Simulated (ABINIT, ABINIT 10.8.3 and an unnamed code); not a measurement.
# KRb2ScF6 (Fm-3m): one GW calculation in two programs

Aim: repeat a many-body step on KRb2ScF6 (Fm-3m) in a second program.

Main program and level: ABINIT 10.8.3 and the unnamed code; LDA and many-body steps on it, plane waves.

## 1. The structure

The structure is cubic, space group Fm-3m (No. 225). The conventional cell has a = 9.019 Å, b = 9.019 Å, c = 9.019 Å, α = 90.00°, β = 90.00°, γ = 90.00°. Nearest to K lie 6 F at 2.53 Å. Nearest to Rb lie 12 F at 3.20 Å. Sc has 6 F at 1.98 Å nearest. F has 1 Sc at 1.98 Å and 1 K at 2.53 Å and 4 Rb at 3.20 Å nearest. Farther neighbours and most contacts between anions are not listed.

The cell and positions come from the Crystallography Open Database and are kept as given unless a step says otherwise.

## 2. Empty states on the mesh, 2×2×2 mesh, 456 bands

This step: ABINIT 10.8.3; DFT, LDA, plane waves, norm-conserving pseudopotentials.

The sums over transitions need many empty states on a uniform mesh; this step solves for them.

Contents of run.abi:

```
acell 3*1.0 Angstrom
rprim 
  0.000000000000 4.509500000000 4.509500000000
  4.509500000000 0.000000000000 4.509500000000
  4.509500000000 4.509500000000 0.000000000000
ntypat 4
znucl 19 37 21 9
natom 10
typat 1 2 2 3 4 4 4 4 4 4
xred 
  0.500000000000 0.500000000000 0.500000000000
  0.250000000000 0.250000000000 0.250000000000
  0.750000000000 0.750000000000 0.750000000000
  0.000000000000 -0.000000000000 0.000000000000
  0.780000000000 0.220000000000 0.220000000000
  0.220000000000 0.780000000000 0.220000000000
  0.220000000000 0.780000000000 0.780000000000
  0.780000000000 0.220000000000 0.780000000000
  0.220000000000 0.220000000000 0.780000000000
  0.780000000000 0.780000000000 0.220000000000
pp_dirpath "pseudos"
pseudos "K.upf, Rb.upf, Sc.upf, F.upf"
ecut 36
ngkpt 2 2 2
nshiftk 1
shiftk 0 0 0
kptopt 1
chksymbreak 0
iscf -2
irdden 1
istwfk *1
nband 456
nbdbuf 40
tolwfr 1e-09
nstep 60
prtvol 0
indata_prefix "in"
outdata_prefix "out"
tmpdata_prefix "tmp"
```

Command:

```console
$ OMP_NUM_THREADS=2 mpirun -n 3 abinit run.abi > log
```

Numbers of over 12 decimals in the logs are rounded to 6 here.

What it wrote:

```text
.Version 10.8.3 of ABINIT. v10.8.2 released Aug 2026.

 Symmetries : space group Fm -3 m (#225); Bravais cF (face-center cubic)
[... echo of the input left out ...]
== DATASET  1 ==================================================================
-   mpi_nproc: 3, omp_nthreads: 2 (-1 if OMP is not activated)

--- !DatasetInfo
iteration_state: {dtset: 1, }
dimensions: {natom: 10, nkpt: 3, mband: 456, nsppol: 1, nspinor: 1, nspden: 1, mpw: 12776, }
cutoff_energies: {ecut:  36.0, pawecutdg:  -1.0, }
[...]
3.47168    3.47171    3.47199    3.48068    3.48072    3.48109    3.48653    3.48671
   3.48772    3.49744    3.49763    3.50222    3.51664    3.51732    3.54634    3.55784
 prteigrs : prtvol=0 or 1, do not print more k-points.

== END DATASET(S) ==============================================================
================================================================================

 -outvars: echo values of variables after computation  --------
            nband         456
             nkpt           3
          spgroup         225
 [... the other variables as echoed above ...]

 Calculation completed.
```

The job ended after 5.6 min (3 MPI ranks of Intel Xeon 6975P-C (Granite Rapids), shared host; peak memory 0.7 GiB; 26 min of CPU time).

This step gave:

- gap: 6.248 eV
- k of the valence top: 0, 0, 0
- k of the conduction bottom: 0, 0, 0
- least direct gap: 6.248 eV
- k points computed: 3
- lowest point of the top converged band, above the valence top: 89.9687 eV

On this mesh the gap is 6.248 eV.

The density comes from a self-consistent run that is not shown.

## 3. Screening, 2×2×2 mesh, 193 bands, screening to 141.5 eV

The RPA dielectric matrix is built and inverted for each q.

This step: RPA screening on LDA, plane waves, norm-conserving pseudopotentials.

Edit run.abi of step 2 so:

```diff
@@ -28,10 +28,11 @@
 chksymbreak 0
-iscf -2
-irdden 1
 istwfk *1
-nband 456
-nbdbuf 40
-tolwfr 1e-09
-nstep 60
-prtvol 0
+occopt 1
+irdwfk 1
+optdriver 3
+nband 193
+ecuteps 5.2
+inclvkb 2
+awtr 1
+symchi 1
 indata_prefix "in"
```

Command:

```console
$ OMP_NUM_THREADS=1 mpirun -n 8 abinit run.abi > log
```

What it wrote:

```text
.Version 10.8.3 of ABINIT. v10.8.2 released Aug 2026.

 Symmetries : space group Fm -3 m (#225); Bravais cF (face-center cubic)
[... echo of the input left out ...]
== DATASET  1 ==================================================================
-   mpi_nproc: 8, omp_nthreads: 1 (-1 if OMP is not activated)

--- !DatasetInfo
iteration_state: {dtset: 1, }
dimensions: {natom: 10, nkpt: 3, mband: 193, nsppol: 1, nspinor: 1, nspden: 1, mpw: 12776, }
cutoff_energies: {ecut:  36.0, pawecutdg:  -1.0, }
electrons: {nelect:   8.00000000E+01, charge:   0.00000000E+00, occopt:   1.00000000E+00, tsmear:   1.00000000E-02, }

 SCREENING: Calculation of the susceptibility and dielectric matrices

 Based on a program developped by R.W. Godby, V. Olevano, G. Onida, and L. Reining.
 Incorporated in ABINIT by V. Olevano, G.-M. Rignanese, and M. Torrent.
.Using double precision arithmetic ; gwpc =  8

[... cell and pseudopotentials left out ...]
--------------------------------------------------------------------------------

 ==== K-mesh for the wavefunctions ====
 Number of points in the irreducible wedge :     3
[... list of points left out ...]
 Together with 48 symmetry operations and time-reversal symmetry
 yields     8 points in the full Brillouin Zone.

 ==== Q-mesh for the screening function ====
 Number of points in the irreducible wedge :     3
[... list of points left out ...]
 Together with 48 symmetry operations and time-reversal symmetry
 yields     8 points in the full Brillouin Zone.

 setmesh: FFT mesh size selected  =    45x   45x   45
          total number of points  =        91125

 vcoul_init : cutoff-mode = AUXILIARY_FUNCTION
 q-points for optical limit:   1
     1)      0.000010    0.000020    0.000030

- screening: taking advantage of time-reversal symmetry
- Maximum band index for partially occupied states nbvw = 40
- Remaining bands to be divided among processors   nbcw = 153
- Number of bands treated by each node ~19

 Number of electrons calculated from density =   80.0000; Expected =   80.0000
 average of density, n =  0.064637
 r_s =    1.5458
 omega_plasma =   24.5242 [eV]

 calculating chi0 at frequencies [eV] :
  1    0.000000E+00    0.000000E+00
  2    0.000000E+00    2.452419E+01

--------------------------------------------------------------------------------
  q-point number  1        q = ( 0.000000, 0.000000, 0.000000) [r.l.u.]
--------------------------------------------------------------------------------
[... chi0 elements left out ...]
 For q-point:  0.000010 0.000020 0.000030
  dielectric constant =   2.0758
  dielectric constant without local fields =   2.3067

  Average fulfillment of the sum rule on Im[epsilon] for q-point    1 :     49.83  [%]
[... wings left out ...]
  q-point number  2        q = ( 0.500000, 0.000000, 0.000000) [r.l.u.]
--------------------------------------------------------------------------------
[... chi0 elements left out ...]
  Average fulfillment of the sum rule on Im[epsilon] for q-point    2 :     54.57  [%]

 [... 1 further q-points ...]
```

Run time: 56 s. Hardware: 8 MPI ranks; peak memory 4.4 GiB.

Numbers from this step:

* ε∞ with local fields, on this mesh, along the program's q direction: 2.076
* the same without local fields: 2.307
* plasma frequency: 24.52 eV
* plane waves in the screening matrix: 725

Local fields lower ε∞ by 10 %. On a Γ-centred mesh this coarse the value itself is usually too large, while a short band sum pulls it down.

## 4. ABINIT, norm-conserving, Godby-Needs plasmon pole

The self-energy is evaluated for the states that the input lists, and the levels follow from it, in one-shot runs by the linearised quasiparticle equation.

This step: G0W0 on LDA, plane waves, norm-conserving pseudopotentials.

Edit run.abi of step 3 so:

```diff
@@ -31,8 +31,15 @@
 irdwfk 1
-optdriver 3
+optdriver 4
 nband 193
+gwcalctyp 0
+ecutsigx 36
+symsigma 1
+nkptgw 1
+kptgw 
+  0.0000000000 0.0000000000 0.0000000000
+bdgw 
+  38 44
 ecuteps 5.2
-inclvkb 2
-awtr 1
-symchi 1
+irdscr 1
+ppmodel 1
 indata_prefix "in"
```

What it wrote:

```text
.Version 10.8.3 of ABINIT. v10.8.2 released Aug 2026.

 Symmetries : space group Fm -3 m (#225); Bravais cF (face-center cubic)
[... echo of the input left out ...]
== DATASET  1 ==================================================================
-   mpi_nproc: 8, omp_nthreads: 1 (-1 if OMP is not activated)

--- !DatasetInfo
iteration_state: {dtset: 1, }
dimensions: {natom: 10, nkpt: 3, mband: 193, nsppol: 1, nspinor: 1, nspden: 1, mpw: 12776, }
cutoff_energies: {ecut:  36.0, pawecutdg:  -1.0, }
electrons: {nelect:   8.00000000E+01, charge:   0.00000000E+00, occopt:   1.00000000E+00, tsmear:   1.00000000E-02, }

 SIGMA: Calculation of the GW corrections

 Based on a program developped by R.W. Godby, V. Olevano, G. Onida, and L. Reining.
 Incorporated in ABINIT by V. Olevano, G.-M. Rignanese, and M. Torrent.
.Using double precision arithmetic ; gwpc =  8

[... cell and pseudopotentials left out ...]
--------------------------------------------------------------------------------

 ==== K-mesh for the wavefunctions ====
 Number of points in the irreducible wedge :     3
[... list of points left out ...]
 Together with 48 symmetry operations and time-reversal symmetry
 yields     8 points in the full Brillouin Zone.

 ==== Q-mesh for screening function ====
 Number of points in the irreducible wedge :     3
[... list of points left out ...]
 Together with 48 symmetry operations and time-reversal symmetry
 yields     8 points in the full Brillouin Zone.

 vcoul_init : cutoff-mode = AUXILIARY_FUNCTION
 q-points for optical limit:   1
     1)      0.000010    0.000020    0.000030
 setmesh: FFT mesh size selected  =    72x   72x   72
          total number of points  =       373248

 Number of electrons calculated from density =   80.0000; Expected =   80.0000
 average of density, n =  0.064637
 r_s =    1.5458
 omega_plasma =   24.5242 [eV]

 === KS Band Gaps ===
  >>>> For spin  1
   Minimum direct gap =   6.2485 [eV], located at k-point      :   0.0000  0.0000  0.0000
   Fundamental gap    =   6.2485 [eV], Top of valence bands at :   0.0000  0.0000  0.0000
                                       Bottom of conduction at :   0.0000  0.0000  0.0000
 SIGMA fundamental parameters:
 PLASMON POLE MODEL  1
 number of plane-waves for SigmaX                12675
 number of plane-waves for SigmaC and W            725
 number of plane-waves for wavefunctions         12675
 number of bands                                   193
 number of independent spin polarizations            1
 number of spinorial components                      1
 number of k-points in IBZ                           3
 number of q-points in IBZ                           3
 number of symmetry operations                      48
 number of k-points in BZ                            8
 number of q-points in BZ                            8
 number of frequencies for dSigma/dE                 9
 frequency step for dSigma/dE [eV]                0.25
 number of omega for Sigma on real axis              0
 max omega for Sigma on real axis  [eV]           0.00
 zcut for avoiding poles [eV]                     0.10

 EPSILON^-1 parameters (SCR file):
 dimension of the eps^-1 matrix on file            725
 dimension of the eps^-1 matrix used               725
 number of plane-waves for wavefunctions         12675
 number of bands                                   193
 number of q-points in IBZ                           3
 number of frequencies                               2
 number of real frequencies                          1
 number of imag frequencies                          1

 matrix elements of self-energy operator (all in [eV])

 Perturbative Calculation

--- !SelfEnergy_ee
iteration_state: {dtset: 1, }
kpoint     : [   0.000,    0.000,    0.000, ]
spin       : 1
KS_gap     :    6.248
QP_gap     :    9.826
Delta_QP_KS:    3.578
data: !SigmaeeData |
     Band     E0 <VxcDFT>   SigX SigC(E0)      Z dSigC/dE  Sig(E)    E-E0       E
       38  -1.466 -22.167 -29.504   5.243   0.801  -0.248 -23.844  -1.677  -3.144
       39  -1.466 -22.167 -29.504   5.243   0.801  -0.248 -23.844  -1.677  -3.144
       40  -1.466 -22.167 -29.504   5.243   0.801  -0.248 -23.844  -1.677  -3.144
       41   4.782  -8.792  -4.068  -2.603   0.897  -0.115  -6.891   1.901   6.683
       42   6.042 -17.944  -9.843  -3.643   0.835  -0.197 -14.220   3.724   9.767
       43   6.042 -17.944  -9.843  -3.643   0.835  -0.197 -14.220   3.724   9.767
       44   6.042 -17.944  -9.843  -3.643   0.835  -0.197 -14.220   3.724   9.767

== END DATASET(S) ==============================================================
================================================================================

 -outvars: echo values of variables after computation  --------
           etotal      0.0000000000E+00
            nband         193
             nkpt           3
          spgroup         225
 [... the other variables as echoed above ...]

 Calculation completed.
```

The job ended after 16 s (8 MPI ranks; peak memory 3.3 GiB; 2.1 min of CPU time).

Numbers from this step:

```
G0W0 gap on the points computed              : 9.827 eV
starting gap on the mesh                     : 6.248 eV
k of the valence top                         : 0, 0, 0
k of the conduction bottom                   : 0, 0, 0
Z at the valence top                         : 0.801
Z at the conduction bottom                   : 0.897
least direct G0W0 gap on the computed points : 9.827 eV
```

The gap on the mesh goes from 6.25 eV to 9.83 eV, a correction of +3.58 eV.

## 5. Screening, 2×2×2 mesh, 193 bands, screening to 141.5 eV

This step: RPA screening on LDA, plane waves, norm-conserving pseudopotentials.

Edit run.abi of step 4 so:

```diff
@@ -31,15 +31,14 @@
 irdwfk 1
-optdriver 4
+optdriver 3
 nband 193
-gwcalctyp 0
-ecutsigx 36
-symsigma 1
-nkptgw 1
-kptgw 
-  0.0000000000 0.0000000000 0.0000000000
-bdgw 
-  38 44
 ecuteps 5.2
-irdscr 1
-ppmodel 1
+inclvkb 2
+awtr 1
+symchi 1
+gwcalctyp 2
+nfreqre 16
+freqremax 40 eV
+nfreqim 8
+spmeth 1
+nomegasf 120
 indata_prefix "in"
```

What it wrote:

```text
.Version 10.8.3 of ABINIT. v10.8.2 released Aug 2026.

 Symmetries : space group Fm -3 m (#225); Bravais cF (face-center cubic)
[... echo of the input left out ...]
== DATASET  1 ==================================================================
-   mpi_nproc: 8, omp_nthreads: 1 (-1 if OMP is not activated)

--- !DatasetInfo
iteration_state: {dtset: 1, }
dimensions: {natom: 10, nkpt: 3, mband: 193, nsppol: 1, nspinor: 1, nspden: 1, mpw: 12776, }
cutoff_energies: {ecut:  36.0, pawecutdg:  -1.0, }
electrons: {nelect:   8.00000000E+01, charge:   0.00000000E+00, occopt:   1.00000000E+00, tsmear:   1.00000000E-02, }

 SCREENING: Calculation of the susceptibility and dielectric matrices

 Based on a program developped by R.W. Godby, V. Olevano, G. Onida, and L. Reining.
 Incorporated in ABINIT by V. Olevano, G.-M. Rignanese, and M. Torrent.
.Using double precision arithmetic ; gwpc =  8

[... cell and pseudopotentials left out ...]
--------------------------------------------------------------------------------

 ==== K-mesh for the wavefunctions ====
 Number of points in the irreducible wedge :     3
[... list of points left out ...]
 Together with 48 symmetry operations and time-reversal symmetry
 yields     8 points in the full Brillouin Zone.

 ==== Q-mesh for the screening function ====
 Number of points in the irreducible wedge :     3
[... list of points left out ...]
 Together with 48 symmetry operations and time-reversal symmetry
 yields     8 points in the full Brillouin Zone.

 setmesh: FFT mesh size selected  =    45x   45x   45
          total number of points  =        91125

 vcoul_init : cutoff-mode = AUXILIARY_FUNCTION
 q-points for optical limit:   1
     1)      0.000010    0.000020    0.000030

- screening: taking advantage of time-reversal symmetry
- Maximum band index for partially occupied states nbvw = 40
- Remaining bands to be divided among processors   nbcw = 153
- Number of bands treated by each node ~19

 Number of electrons calculated from density =   80.0000; Expected =   80.0000
 average of density, n =  0.064637
 r_s =    1.5458
 omega_plasma =   24.5242 [eV]

 calculating chi0 at frequencies [eV] :
  1    0.000000E+00    0.000000E+00
  2    2.666667E+00    0.000000E+00
  3    5.333333E+00    0.000000E+00
[...]
23    0.000000E+00    6.245885E+01
 24    0.000000E+00    8.794274E+01

--------------------------------------------------------------------------------
  q-point number  1        q = ( 0.000000, 0.000000, 0.000000) [r.l.u.]
--------------------------------------------------------------------------------
[... chi0 elements left out ...]
  [... further frequencies ...]

 No. of calculated frequencies >  15, stop printing
 For q-point:  0.000010 0.000020 0.000030
  dielectric constant =   2.0772
  dielectric constant without local fields =   2.3085

  Average fulfillment of the sum rule on Im[epsilon] for q-point    1 :     49.83  [%]
[... wings left out ...]
  q-point number  2        q = ( 0.500000, 0.000000, 0.000000) [r.l.u.]
--------------------------------------------------------------------------------
[... chi0 elements left out ...]
  [... further frequencies ...]

 No. of calculated frequencies >  15, stop printing
  Average fulfillment of the sum rule on Im[epsilon] for q-point    2 :     54.57  [%]

 [... 1 further q-points ...]
```

The job ended after 96 s (8 MPI ranks; peak memory 10 GiB).

This step gave:

```yaml
eps_infinity_with_local_fields_on_this_mesh_along_the_program_s_q_direction: 2.077
the_same_without_local_fields: 2.308
plasma_frequency: 24.52 eV
plane_waves_in_the_screening_matrix: 725
```

[end of part 1 of 2]

[Paths, hosts, dates, memory and timing lines, banners, echoed tables and standing remarks are left out of the program output.]

[Logs are printed without paths, hosts, clocks, repeated set-up lines and the standing remarks that a program may print on its own settings, such as how far it seeks lower states.]

[Runs of the session that timed out or met a known fault of the program may be left out.]

[Hosts, paths, dates, database ids (printed as entryN), source tags and the programs' standing remarks are cut or masked in the printed files.]

[G0W0 gaps are taken among the corrected bands and points alone; a level outside them can change the order at an edge.]

[Where the unnamed code stands beside ABINIT at settings called matched, ABINIT's density can come from a denser mesh and the files from another edition; pairs whose starting gaps differed by over 0.03 eV were left out, so agreement reads better than it is.]
